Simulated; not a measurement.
Rows from a G0W0 calculation on RbBrF4 (layers cut from the bulk crystal) (G0W0 on PBE, plane waves, PAW; 2×2×1 mesh, 414 empty bands, screening to 25 eV), in eV. Spin-orbit coupling is left out.

```csv
row,k,band,start,Σx,Σc at the solution,Vxc
A,Γ,c1,-4.525,-16.126,-1.525,-20.444
B,Γ,c2,-4.170,-17.361,-1.641,-21.997
C,Γ,c3,-3.889,-16.991,-1.690,-21.657
D,Γ,v3,-9.213,-28.673,2.450,-23.883
E,Γ,v1,-8.080,-27.045,3.283,-21.024
F,Γ,v4,-9.338,-28.160,2.457,-23.334
```

Q: Work out each quasiparticle level and how far it moved.

The quasiparticle equation reads E = start + Σx + Σc(E) − Vxc.

```csv
row,E (eV),shift (eV)
A,-1.732,+2.793
B,-1.175,+2.995
C,-0.913,+2.976
D,-11.553,−2.340
E,-10.819,−2.739
F,-11.707,−2.369
```

Limits: not at the basis limit; coarse mesh for a sheet; no spin-orbit coupling.

Cost of the run (G0W0, PBE, RbBrF4, 12 atoms, k-mesh 2×2×1, cutoff 420 eV, 414 empty bands, screening cutoff 25 eV, contour deformation): 1.8 min of wall time on 4 threads of Arm Neoverse V1, shared host.

[Paths, hosts, dates, memory and timing lines, banners, echoed tables and standing remarks are left out of the program output.]

[Logs are printed without paths, hosts, clocks, repeated set-up lines and the standing remarks that a program may print on its own settings, such as how far it seeks lower states.]

[Runs of the session that timed out or met a known fault of the program may be left out.]

[Cells called generated may have been cut or substituted from an entry of the Crystallography Open Database or the Materials Project.]

[Hosts, paths, dates, database ids (printed as entryN), source tags and the programs' standing remarks are cut or masked in the printed files.]
